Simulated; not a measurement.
# Calculated records

**A frame of liquid ZrO2 from 3073 K (195 atoms): geometry optimisation**

The cell holds 195 atoms: 130 O and 65 Zr. Cell: a = 14.398 Å, b = 14.398 Å, c = 14.398 Å, α = 90.0°, β = 90.0°, γ = 90.0°. 195 atoms (130 O, 65 Zr) placed at random at 4.46 g/cm^3, melted at 4500 K for 20 ps at fixed volume with the Morse and Coulomb pair potential with partial charges (Pedone, Malavasi, Menziani, Cormack and Segre, J. Phys. Chem. B 110, 11780 (2006)). Snapshot at the end of a hold of 20 ps at 3073 K and fixed volume.; then relaxed.

| Item | Value |
| --- | --- |
| method | Kohn-Sham DFT, PBE, PAW (set soft_2), plane waves |
| program | unnamed code |
| settings of one run | cutoff 420 eV, 1×1×1 k-mesh, Fermi-Dirac occupations, smearing width 0.265 eV, threads 8, repeats 1×1×1 |
| cost | 4 runs, 53 min in all on 8 threads of Arm Neoverse V1, shared host (the runs of this entry) |
| notes | One k-point samples the zone, so gaps and level spacings can miss the band edges. The program’s warnings: xc potential rough in thin density. Between filled and empty levels lie 3.17 eV (at Γ alone); a semilocal functional tends to put such gaps too low. In a disordered cell it changes from sample to sample and from frame to frame. |
| energy change in the relaxation | -348.4 meV/atom |
| r.m.s. displacement | 0.669 Å |
| largest displacement | 1.36 Å |
| free energy per atom | -1774.4626 eV/atom |
| pressure | -2.939 GPa |
| r.m.s. force component | 0.00393 eV/Å |
| spacing of highest filled and lowest empty level | 3.17 eV |
| wall time of the 3 DFT runs | 53 min |

Relaxation lowers the energy by 348 meV/atom and moves atoms by 0.67 Å r.m.s.; the r.m.s. force component goes from 1.5 to 0.0039 eV/Å, the pressure goes from -8.8 to -2.9 GPa. By the final cutoffs 34 of 378 bonded pairs parted and 27 joined. First to last step the energy falls by 67.934 eV; the largest move, 1.36 Å, is that of O1, with 2 other atoms within 2 % of it.

[Hosts, paths, dates, database ids (printed as entryN), source tags and the programs' standing remarks are cut or masked in the printed files.]
